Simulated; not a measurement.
# Lattice dynamics of InAs (Fm-3m), part 2 of 3

Wanted: phonon frequencies of InAs (Fm-3m) and what follows from them.

DFT PBEsol, scalar-relativistic, plane waves, PAW; PAW set soft_1.

So far. Step 3 (Relaxing to small forces for the phonons): The forces vanish by symmetry and the pressure is 0.000 GPa, within the tolerances set. The cell now holds 22.57 Å³/atom. The relaxed cell has a = 5.652 Å (conventional setting).

### 4. Modes at Γ

The zone centre comes first: it holds the modes that light can see, as far as symmetry allows. No field response is asked, since the mesh shows no gap.

Contents of input.yaml:

```yaml
crystal:
  lattice:
    - [0.0, 2.8260852161, 2.8260852161]
    - [2.8260852161, 0.0, 2.8260852161]
    - [2.8260852161, 2.8260852161, 0.0]
  atoms:
    - { symbol: In, position: [0.5, 0.5, 0.5] }
    - { symbol: As, position: [0.0, 0.0, 0.0] }
kpoints:
  mp_grid: { grid: [12, 12, 12] }
hamiltonian:
  xc: pbesol
  pseudopotentials: { kind: paw, paw: { folder: soft_1 }, xc_functional: pbe }
scf:
  occupations: { method: methfessel_paxton, width: 0.2 }
output:
  eigenvalues: true
phonons:
  method: dfpt
```

Launch:

```
dft run input.yaml --threads 4 --pin off --max-ram 10240MiB --backend cpu --events-out ev --progress --plain --runs-dir out
```

Numbers of over 12 decimals in the logs are rounded to 6 here.

What it wrote:

```text
[...]
Crystal: 2 atoms, lattice volume = 45.143 Å³
Basis set: ecut = 420 eV, 893 PW (Γ), exchange–correlation on 54×54×54 points (8 copies of the dense FFT grid, shifted against one another)
Bands: 18, of which v1, the nominal top of the filled ones, is band 14 counted from 1 (13 counted from 0)
Symmetry: 48 space group operations
k-points: 163 of 1728 (irreducible under 8 space group operations, time reversal used)
[...]
SCF iter   1: F=—  HF=-10338.661397 eV  |F-HF|=—  |Δ(HF+E_count)|=         —  Δρ=2.36e-2  dr2=1.53e-1  ethr=3.10e-3  ⟨swp⟩=5.2  Hψ=14570  notcnv=0
[...]
SCF iter  10: F=-10338.615860 eV  HF=-10338.615860 eV  |F-HF|=3.64e-12  |Δ(HF+E_count)|=  3.64e-12  S|Δr|=    0.00e0  Δρ=1.32e-7  dr2=5.55e-12  ethr=1.00e-12  ⟨swp⟩=4.6  Hψ=13881  notcnv=0
SCF 1 converged in 10 iterations: F = -10338.615860 eV  dr2 = 5.55e-12
[...]
DFPT response loops at Γ: preconditioner auto → Kerker (q_TF=auto, 2.520 Å⁻¹) (partly filled bands, converged f_vac=0.000); β = 1.00, the filter's whole step (`scf.mixing.beta` (0.50) is not read by the response loops under this deck's `scf.mixing.preconditioner`; to damp them name `kerker` or `kerker_dos`, under which they read `scf.mixing.beta`, and type it under 1.00, their step now; both keys bind the ground state too); Broyden in place of MSR1
SCF converged after 10 iterations
[...]
Free energy (F): -10338.615860 eV
[...]
Internal energy: -10338.613697 eV  (E = F + TS)
E sigma→0 (E₀):  -10338.615319 eV
Entropy (-TS):   -0.002163 eV (-1.082 meV/atom)
Fermi energy:    10.220747 eV
[...]
--- Band table (eV; the first three rows and the last of 163) ---
  k-point 0: bands = [... 10 lower, -2.2142, 9.9316, 10.0504, 10.0504, 10.0504, 17.4902, 17.4902, 17.4902]
  k-point 1: bands = [... 10 lower, -2.1333, 8.6299, 10.0637, 10.0637, 11.2192, 16.7285, 17.1523, 17.1523]
  k-point 2: bands = [... 10 lower, -1.8947, 7.2414, 10.1081, 10.1081, 12.1421, 15.9530, 16.1367, 16.1367]
  k-point 162: bands = [... 10 lower, 0.6699, 5.3405, 6.2940, 6.2940, 12.6518, 14.4537, 17.1359, 17.1359]
--- Phonons (Γ-DFPT): 2 representative perturbations + reference, on 163 of 1728 k-points (Σ response iterations 6) ---
  k mesh reduced under 8 symmetry operations, with k and −k counted as one. Each operation leaves every solved perturbation unchanged. A smaller set is not used because it would not reduce the number of displacements times k-points to solve
  ASR residual: 1.252e-5 → 0.000e0 eV/Å²; symmetrization residual: 1.028e-5 eV/Å²
  ASR residual per site (eV/Å²): 1.25e-5 1.26e-6
  Γ frequencies (cm⁻¹): 0.00 0.00 0.00 122.94 122.94 122.94
  non-analytic LO–TO correction: not included (Born effective charges unavailable; polar crystals: no LO–TO splitting at Γ)
```

The job ended after 8.9 s (4 threads of Arm Neoverse V2, shared host; peak memory 0.67 GiB; 33 s of CPU time).

This step gave:

- sum-rule residual before enforcement: 1.25e-5 eV/Å²
- point group: m-3m
- highest optical mode at the zone centre (no LO-TO term): 122.9 cm⁻¹
- lowest optical zone-centre mode: 122.9 cm⁻¹

Patterns of degenerate modes are one choice out of their space. The modes at Γ (shares of kinetic energy by element, %):

```
mode  frequency (cm⁻¹)  symmetry  In %  As %
   1               0.0  acoustic    61    39
   2               0.0  acoustic    61    39
   3               0.0  acoustic    61    39
   4             122.9       T1u    39    61
   5             122.9       T1u    39    61
   6             122.9       T1u    39    61
```

Displacements in mode 4 (122.9 cm⁻¹), the largest set to 1:
```
In1  0.00  0.00 -0.65
As2  0.00  0.00  1.00
```

Before it was imposed, the acoustic sum rule was missed by 1.3e-5 eV/Å². Small misses are needed for a sound result but don't prove that mesh and cutoff are converged. The lowest optical mode is real, 123 cm⁻¹.

### 5. The dispersion

Stability and thermal properties need the whole zone. Linear response on a 4×4×4 q mesh gives force constants as far as a supercell of that size would.

Edit input.yaml of step 4 so:

```diff
@@ -19 +19,8 @@
   method: dfpt
+  qmesh: [4, 4, 4]
+  temperatures: { t_max: 1000, t_step: 50 }
+  qpath:
+    path:
+      - [[0.0, 0.0, 0.0], [0.5, 0.0, 0.5], [0.625, 0.25, 0.625]]
+      - [[0.375, 0.375, 0.75], [0.0, 0.0, 0.0], [0.5, 0.5, 0.5], [0.5, 0.25, 0.75], [0.5, 0.0, 0.5]]
+    npoints: 10
```

What it wrote:

```text
[...]
Crystal: 2 atoms, lattice volume = 45.143 Å³
Basis set: ecut = 420 eV, 893 PW (Γ), exchange–correlation on 54×54×54 points (8 copies of the dense FFT grid, shifted against one another)
Bands: 18, of which v1, the nominal top of the filled ones, is band 14 counted from 1 (13 counted from 0)
Symmetry: 48 space group operations
k-points: 72 of 1728
[...]
SCF iter   1: F=—  HF=-10338.661396 eV  |F-HF|=—  |Δ(HF+E_count)|=         —  Δρ=2.36e-2  dr2=1.53e-1  ethr=3.10e-3  ⟨swp⟩=5.2  Hψ=6427  notcnv=0
[...]
SCF iter  10: F=-10338.615860 eV  HF=-10338.615860 eV  |F-HF|=1.82e-12  |Δ(HF+E_count)|=  5.46e-12  S|Δr|=    0.00e0  Δρ=1.31e-7  dr2=5.45e-12  ethr=1.00e-12  ⟨swp⟩=4.5  Hψ=6120  notcnv=0
SCF 1 converged in 10 iterations: F = -10338.615860 eV  dr2 = 5.45e-12
[...]
SCF iter   3: F=-10338.615860 eV  HF=-10338.615860 eV  |F-HF|=0.00e0  |Δ(HF+E_count)|=  1.09e-11  S|Δr|=    0.00e0  Δρ=1.02e-7  dr2=3.10e-12  ethr=1.00e-12  ⟨swp⟩=1.7  Hψ=3083  notcnv=0
SCF 2 converged in 3 iterations: F = -10338.615860 eV  dr2 = 3.10e-12
phonons: the bands overlap, so this run is a metal and interpolates without the dipole-dipole term. If the crystal is really an insulator or semiconductor, its LO-TO splitting is missing
NSCF: frozen V_eff on 72 k-points
[...]
DFPT response loops at q = (0, 0, 0) (fractional): preconditioner auto → Kerker (q_TF=auto, 2.520 Å⁻¹) (partly filled bands, converged f_vac=0.000); β = 1.00, the filter's whole step (`scf.mixing.beta` (0.50) is not read by the response loops under this deck's `scf.mixing.preconditioner`; to damp them name `kerker` or `kerker_dos`, under which they read `scf.mixing.beta`, and type it under 1.00, their step now; both keys bind the ground state too); Broyden in place of MSR1
[...]
SCF converged after 10 iterations
[...]
Free energy (F): -10338.615860 eV
[...]
Internal energy: -10338.613697 eV  (E = F + TS)
E sigma→0 (E₀):  -10338.615319 eV
Entropy (-TS):   -0.002163 eV (-1.082 meV/atom)
Fermi energy:    10.220747 eV
[...]
--- Band table (eV; the first three rows and the last of 72) ---
  k-point 0: bands = [... 10 lower, -2.2142, 9.9316, 10.0504, 10.0504, 10.0504, 17.4902, 17.4902, 17.4902]
  k-point 1: bands = [... 10 lower, -2.1333, 8.6299, 10.0637, 10.0637, 11.2192, 16.7285, 17.1523, 17.1523]
  k-point 2: bands = [... 10 lower, -1.8947, 7.2414, 10.1081, 10.1081, 12.1421, 15.9530, 16.1367, 16.1367]
  k-point 71: bands = [... 10 lower, 0.6699, 5.3405, 6.2940, 6.2940, 12.6518, 14.4537, 17.1359, 17.1359]
--- Phonons (Γ-DFPT): 2 representative perturbations + reference (Σ response iterations 6) ---
  ASR residual: 6.952e-6 → 0.000e0 eV/Å²; symmetrization residual: 1.543e-5 eV/Å²
  ASR residual per site (eV/Å²): 6.95e-6 2.62e-6
  Γ frequencies (cm⁻¹): 0.00 0.00 0.00 122.94 122.94 122.94
--- Phonons (arbitrary-q DFPT): 8 irreducible q on the 4×4×4 mesh ---
  q = [0.0000, 0.0000, 0.0000] (star 1, of the zone-centre solve; hermiticity 1.22e-5, symmetrization 1.05e-11): -0.00 -0.00 -0.00 122.94 122.94 122.94
  q = [0.0000, 0.0000, 0.2500] (star 8, 2 solved perturbations on 936 of 1728 k-point pairs; hermiticity 7.61e-6, symmetrization 4.43e-12): 52.43 52.43 87.96 95.29 95.29 141.00
[...]
q = [0.0000, 0.2500, 0.2500] (star 6, 4 solved perturbations in 1608 linear systems a pass and spin channel, the states on 510 of 1728 k-point pairs; hermiticity 4.93e-6, symmetrization 1.11e-12): 29.77 29.77 90.55 109.72 131.33 131.33
[...]
sum rule: each row above includes the acoustic sum rule's correction from the zone centre's row sums; it moved no ω² by more than (0.13 cm⁻¹)²
  mesh force constants: q→R imaginary residual 6.56e-18; ASR residual 6.952e-6 → 0.000e0 eV/Å²; symmetrization residual 3.109e-15 eV/Å²
  interpolated dispersion: 62 rows × 6 modes
  density of states and harmonic sums: on the 20×20×20 q-mesh, interpolated from the force constants of a 4×4×4 supercell (no non-analytic term)
  largest difference from the sums on the solved wave vectors: F 1.06e-2 eV, S 1.46e-5 and C_V 4.01e-6 eV/K
  zero-point energy: 0.037217 eV/cell   skipped modes (ω ≤ 0): 3   left out of the sums: 6.25e-5 of the cell's modes: C_V's classical limit lies that fraction below 3 k_B per atom; for a crystal, a wire or a layer, F and S can be off by more, and a phonons.interpolated_qmesh denser along its periods is the remedy for the sampling
```

Elapsed: 4.5 min, on 4 threads; peak memory 3.3 GiB.

This step gave:

* sum-rule residual before enforcement: 6.95e-6 eV/Å²
* lowest frequency on the path: 0 cm⁻¹
* highest frequency on the path or at a solved wavevector: 172.5 cm⁻¹
* mean frequency: 100.1 cm⁻¹
* Debye temperature (second moment): 198 K
* logarithmic mean frequency: 92.3 cm⁻¹
* lowest mode on the q mesh (acoustic modes at Γ apart): 29.77 cm⁻¹
* zero-point energy per atom: 18.61 meV
* heat capacity at 300 K: 24.41 J/(mol atoms K)
* vibrational entropy at 300 K: 45.53 J/(mol atoms K)

Frequencies (cm⁻¹) solved at each irreducible wavevector; negative means imaginary. Frequencies by wavevector, by row:

```
q in reciprocal lattice units  star  mode 1  mode 2  mode 3  mode 4  mode 5  mode 6
                        0 0 0     1       0       0       0   122.9   122.9   122.9
                     0 0 0.25     8    52.4    52.4      88    95.3    95.3     141
                     0 0 -0.5     4    71.7    71.7    96.6    96.6   130.4   144.5
                  0 0.25 0.25     6    29.8    29.8    90.5   109.7   131.3   131.3
                  0 0.25 -0.5    24    61.5    77.5    90.1   113.5   136.8   153.7
                 0 0.25 -0.25    12    52.2    63.4      99     117   126.4   143.5
                  0 -0.5 -0.5     3    30.7    30.7    60.1   145.4   145.4   171.4
              0.25 -0.5 -0.25     6    56.6    56.6   107.5   120.5   161.6   161.6
```

Interpolated from a 4×4×4 q mesh. Phonon branches along the path, in cm⁻¹:

```
    point  branch 1  branch 2  branch 3  branch 4  branch 5  branch 6
        Γ         0         0         0       123       123       123
  halfway        30        30        91       110       131       131
        X        31        31        60       145       145       171
  halfway        45        54        60       137       147       172
        U        60        66        86       119       148       171
jump to K        60        66        86       119       148       171
  halfway        46        51        92       100       127       131
        Γ         0         0         0       123       123       123
  halfway        52        52        88        95        95       141
        L        72        72        97        97       130       144
  halfway        71        82        97       110       134       152
        W        57        57       108       120       162       162
  halfway        41        61        76       135       147       172
        X        31        31        60       145       145       171
```

The phonon branches as a text plot (rows in cm⁻¹):

```
    169 |           *******                                 *****
    162 |                  *                             ***
    155 |         **        *                         ***  **
    147 |           ******** **              *********  *    ****
    140 |        ***   *    *  *           **          *      **
    133 |      **       *       *         *      **   *      *
    126 |******          *   *************      *  ***      *
    119 | *     *         *  **      *  **     *         ***
    111 |  *****           **  *    *     *   *      ****
    104 |                  **              * *      *  *****
     97 |       **           **** **        *  ********     *
     90 |      *                **          ***
     83 |         **     **      *                 ****      *
     75 |    **            **              *      *    *
     68 |           *   * *  **   **           **********     *
     61 |   *        *******   *             **         ** ******
     54 |              **   *** *         * *             **
     47 |  *           *       ***  *      *                ** *
     40 |                        ***     *                    *
     32 |   ****    ***           **      *                    **
     25 | **    ****                **   *
     18 |                               *
     11 | *                          *  *
      4 |*                            **
         Γ           X  U|K            Γ         L        W     X
```

The phonon density of states has structure finer than the step of the table below, so its rows give means over 5 cm⁻¹, whole bins alone (the curve runs from 1 to 173 cm⁻¹). Peaks (cm⁻¹: height): 71.0: 0.0671, 95.0: 0.0706, 115.0: 0.0620, 125.0: 0.0595, 145.0: 0.0876.

Tetrahedra on a 20×20×20 mesh, mean over bins of 2 cm-1. Interpolated from a 4×4×4 q mesh. Phonon density of states against wavenumber; means over each step:

```
wavenumber (cm⁻¹)  phonon density of states (1/cm⁻¹/cell)
                5                                  6.5e-5
               10                                  2.8e-4
               15                                  7.9e-4
               20                                 0.00157
               25                                 0.00460
               30                                  0.0129
               35                                  0.0217
               40                                  0.0253
               45                                  0.0293
               50                                  0.0342
               55                                  0.0416
               60                                  0.0535
               65                                  0.0549
               70                                  0.0588
               75                                  0.0431
               80                                  0.0410
               85                                  0.0382
               90                                  0.0458
               95                                  0.0645
              100                                  0.0513
              105                                  0.0412
              110                                  0.0547
              115                                  0.0556
              120                                  0.0453
              125                                  0.0529
              130                                  0.0410
              135                                  0.0418
              140                                  0.0487
              145                                  0.0727
              150                                  0.0456
              155                                  0.0273
              160                                  0.0201
              165                                  0.0160
              170                                  0.0128
```

(Continued in part 3 of 3.)

[Logs are printed without paths, hosts, clocks, repeated set-up lines and the standing remarks that a program may print on its own settings, such as how far it seeks lower states.]

[Hosts, paths, dates, database ids (printed as entryN), source tags and the programs' standing remarks are cut or masked in the printed files.]
